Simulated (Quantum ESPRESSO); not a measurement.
# Core-hole calculation of the Cl K edge in RbCl (Pm-3m), part 4 of 4

What does one-electron theory with a core hole give for the Cl K edge of RbCl (Pm-3m)?

Quantum ESPRESSO 7.5; X-ray absorption near-edge structure, plane-wave PAW LDA, one-electron final states by a Lanczos continued fraction.

So far. Step 8 (Spectrum with FCH, Cl atom 2): The hole costs E(hole) − E(ground) = 2818.85 eV, and the lowest empty level of the hole cell lies at 8.67 eV, which puts the zero at 2827.52 eV. One term is added: -17.80 eV, since the hole is spin-paired here and a spin-polarised one costs that much less in the free atom (computed apart). The photon energy is then 2809.72 eV.

## 14. Cell with FCH, Cl atom 2

Level of this step: plane-wave PAW DFT, LDA, scalar-relativistic, self-consistent field (Quantum ESPRESSO).

A smaller cell brings the holes closer; here they are 3.7 Å apart.

Changed against the first core-hole run: supercell atoms from 8 to 2.

scf.in reads:

```
&control
   calculation='scf', prefix='x', pseudo_dir='../pp', outdir='tmp', tprnfor=.true.
/
&system
   ibrav=0, nat=2, ntyp=2, nbnd=12
   ecutwfc=51, ecutrho=290
   occupations='fixed'
   tot_charge=1
/
&electrons
   conv_thr=2.0e-08, electron_maxstep=120
   mixing_beta=0.5
/
ATOMIC_SPECIES
Rb 1.0 Rb.lda-spn-kjpaw.UPF
Cl0 1.0 Cl.lda-nl-kjpaw-1sch.UPF
CELL_PARAMETERS angstrom
  3.74000000 0.00000000 0.00000000
  0.00000000 3.74000000 0.00000000
  0.00000000 0.00000000 3.74000000
ATOMIC_POSITIONS crystal
Rb   0.00000000 0.00000000 0.00000000
Cl0  0.50000000 0.50000000 0.50000000
K_POINTS automatic
5 5 5 0 0 0
```

Command:

```console
$ OMP_NUM_THREADS=1 mpirun --oversubscribe --bind-to none -np 4 pw.x -nk 4 -in scf.in > scf.out
```

Output:

```text
     [... banner and references ...]
[banner, memory and clock lines left out]
using ibrav=0 with symmetry is DISCOURAGED, use correct ibrav instead

     G-vector sticks info

     bravais-lattice index     =            0
     lattice parameter (alat)  =       7.0676  a.u.
     unit-cell volume          =     353.0298 (a.u.)^3
     number of atoms/cell      =            2
     number of atomic types    =            2
     number of electrons       =        16.00
[...]
xc contribution           =     -26.60235987 Ry
     ewald contribution        =     -74.54987907 Ry
     one-center paw contrib.   =    -212.22620672 Ry

     convergence has been achieved in   7 iterations

     Forces acting on atoms (cartesian axes, Ry/au):

     atom    1 type  1   force =     0.00000000    0.00000000    0.00000000
     atom    2 type  2   force =     0.00000000    0.00000000    0.00000000

     Total force =     0.000000     Total SCF correction =     0.000000

     XML data file, charge density, pseudopotentials, collected wavefunctions
[key lines of the parts left out:]
!    total energy              =    -311.94026252 Ry
```

Run time: 2.3 s. Hardware: 4 MPI ranks of AMD EPYC 9R45, shared host; peak memory 0.09 GiB.

## 15. Spectrum with FCH, Cl atom 2

Changed against the first core-hole run: supercell atoms from 8 to 2.

xspectra.in reads:

```
&input_xspectra
   calculation='xanes_dipole', edge='K'
   prefix='x', outdir='tmp', xiabs=2, xe0=4.6235
   xonly_plot=.false., x_save_file='xanes.sav'
   xniter=3000, xcheck_conv=20, xerror=0.005
   xcoordcrys=.false., xepsilon(1)=1, xepsilon(2)=0, xepsilon(3)=0
/
&plot
   xnepoint=413, xemin=-10, xemax=45, terminator=.true., cut_occ_states=.true.
   xgamma=0.4
/
&pseudos
   filecore='../Cl.wfc'
/
&cut_occ
   cut_desmooth=0.1, cut_stepl=0.05, cut_stepu=0.05, cut_ierror=1e-5
/
6 6 6 0 0 0
```

Command:

```console
$ OMP_NUM_THREADS=1 mpirun --oversubscribe --bind-to none -np 4 xspectra.x -nk 4 -in xspectra.in > xspectra.out
```

Output:

```text
     [... banner and references ...]
Reading input_file

     calculation: xanes_dipole

     xepsilon  [cartesian coordinates]:   1.000000   0.000000   0.000000

     xonly_plot: FALSE
        => complete calculation: Lanczos + spectrum plot

     filecore (core-wavefunction file): ../Cl.wfc

     main plot parameters:
        cut_occ_states: TRUE
        gamma_mode:  constant
        -> using xgamma [eV]:  0.40
        xemin [eV]: -10.00
        xemax [eV]:  45.00
        xnepoint:  413
        xe0 [eV]:   4.623500 (energy zero read in input file)

[...]
Results of STEP 1 successfully written in x_save_file
     x_save_file name:
     ->  xanes.sav
     x_save_file version:  2

     ... End STEP 1 ...

     ... Begin STEP 2 ...

     The spectrum is calculated using the following parameters:
        xe0 [eV]:    4.6235
        the occupied states are elimintate from the spectrum
        xemin [eV]: -10.00
        xemax [eV]:  45.00
        xnepoint:  413
        constant broadening parameter [eV]:    0.400
        Core level energy [eV]:  -2822.
         (from electron binding energy of neutral atoms in X-ray data booklet)

     Cross-section successfully written in xanes.dat

     ... End STEP 2 ...

                                END JOB XSpectra
```

Wall time 6.3 s (4 MPI ranks); peak memory 0.08 GiB.

These settings depart from the first run's and aren't meant as converged.

The scaled spectrum changes by 18 % r.m.s. The highest intensity below 16 eV goes from 4.8 eV (1.89) to 5.2 eV (2.21).

```
E (eV)  first run  this run
  -2.0       0.05      0.04
  -0.5       0.09      0.08
   1.0       0.35      0.28
   2.5       1.31      1.17
   4.0       1.63      1.51
   5.5       1.70      2.09
   7.0       0.80      0.84
   8.5       0.53      0.50
  10.0       0.82      0.89
  11.5       0.50      0.80
  13.0       0.83      0.68
  14.5       0.92      0.87
  16.0       0.99      0.97
  17.5       1.40      1.39
  19.0       1.34      1.20
  20.5       1.05      1.27
  22.0       0.56      0.78
  23.5       0.83      0.93
  25.0       1.25      1.28
  26.5       1.29      1.25
  28.0       0.87      0.75
  29.5       1.12      1.09
  31.0       0.72      0.82
```

## 16. With and without the hole

Both curves are counted from their own zero, so only the shift of weight within the empty states shows.

```
E (eV)  no hole   FCH
  -2.0     0.04  0.05
  -1.0     0.06  0.07
   0.0     0.11  0.13
   1.0     0.34  0.35
   2.0     0.82  1.11
   3.0     1.05  1.58
   4.0     1.42  1.63
   5.0     2.58  1.85
   6.0     1.71  1.61
   7.0     1.00  0.80
   8.0     0.55  0.43
   9.0     0.62  0.65
  10.0     0.95  0.82
  11.0     0.60  0.45
  12.0     0.81  0.67
  13.0     0.72  0.83
  14.0     0.71  0.81
  15.0     0.92  0.98
  16.0     0.95  0.99
  17.0     0.93  0.99
  18.0     1.20  1.59
  19.0     1.31  1.34
  20.0     1.13  1.04
  21.0     0.82  1.02
  22.0     0.93  0.56
  23.0     0.98  0.73
  24.0     0.68  1.04
  25.0     0.87  1.25
  26.0     1.32  1.11
  27.0     1.12  1.02
  28.0     0.87  0.87
  29.0     0.92  0.81
  30.0     0.95  1.08
  31.0     0.93  0.72
  32.0     0.95  0.89
```

With each curve scaled to its own mean, the area from −2 to 6 eV with the hole is 7.4 against 7.4, and the centre of weight from −1 to 20 eV moves by +0.2 eV (first and strongest maxima below 20 eV: 5.0 eV (2.59), 15.6 eV (1.07) and 18.4 eV (1.46) without the hole, 3.2 eV (1.60), 4.8 eV (1.89) and 18.4 eV (1.71) with it); the shape changes all the same, by 23 % r.m.s.

## 17. Results

| Item | Value |
| --- | --- |
| absorber and edge | Cl K, atom 2 of the ground-state input (counted from 1) |
| surroundings | 8 Rb at 3.24 Å (cubic, site symmetry m-3m) |
| highest intensity below 16 eV | 4.8 eV above the zero, height 1.89 |
| photon energy of the zero, with the added terms | 2809.7 eV (raw 2827.5 eV; LDA puts this hole about 10 eV below PBE, itself good to a few eV) |

What this shows: The Cl K edge of atom 2, with 8 Rb at 3.24 Å (cubic, site symmetry m-3m), has its highest intensity of the first 16 eV at 4.8 eV above the zero, near 2814 eV in photon energy (LDA puts this hole about 10 eV below PBE, itself good to a few eV), 1.9 times the mean level of the first 20 eV (Lorentzian half width 0.4 eV). With each curve scaled to its own mean, the area from −2 to 6 eV with the hole is 7.4 against 7.4, and the centre of weight from −1 to 20 eV moves by +0.2 eV (first and strongest maxima below 20 eV: 5.0 eV (2.59), 15.6 eV (1.07) and 18.4 eV (1.46) without the hole, 3.2 eV (1.60), 4.8 eV (1.89) and 18.4 eV (1.71) with it); the shape changes all the same, by 23 % r.m.s. Changing the core hole to XCH alters the shape by 3 % r.m.s., so the result is insensitive to this choice. A cell with holes 3.7 Å apart changes the curve by 18 % r.m.s. (17 % after the best shift). Lifetime broadening is put in by hand, and intensities beyond about 20 eV depend on it and on the partial waves; weight that the partial waves miss at high energy is lost. The structure is a published determination, not relaxed.

[Banner, clock and machine lines of the logs are left out without a mark of their own.]

[Logs are printed without paths, hosts, clocks, repeated set-up lines and the standing remarks that a program may print on its own settings, such as how far it seeks lower states.]

[Hosts, paths, dates, database ids (printed as entryN), source tags and the programs' standing remarks are cut or masked in the printed files.]

[Lists of maxima count a maximum above −3 eV only where it reaches 4 % of the highest in the window and stands out from its surroundings by 2 % of it (1.5 % where it reaches 55 %); shoulders and weaker maxima are passed over, and of the rest the first, up to two pre-edge ones and the few strongest are named.]
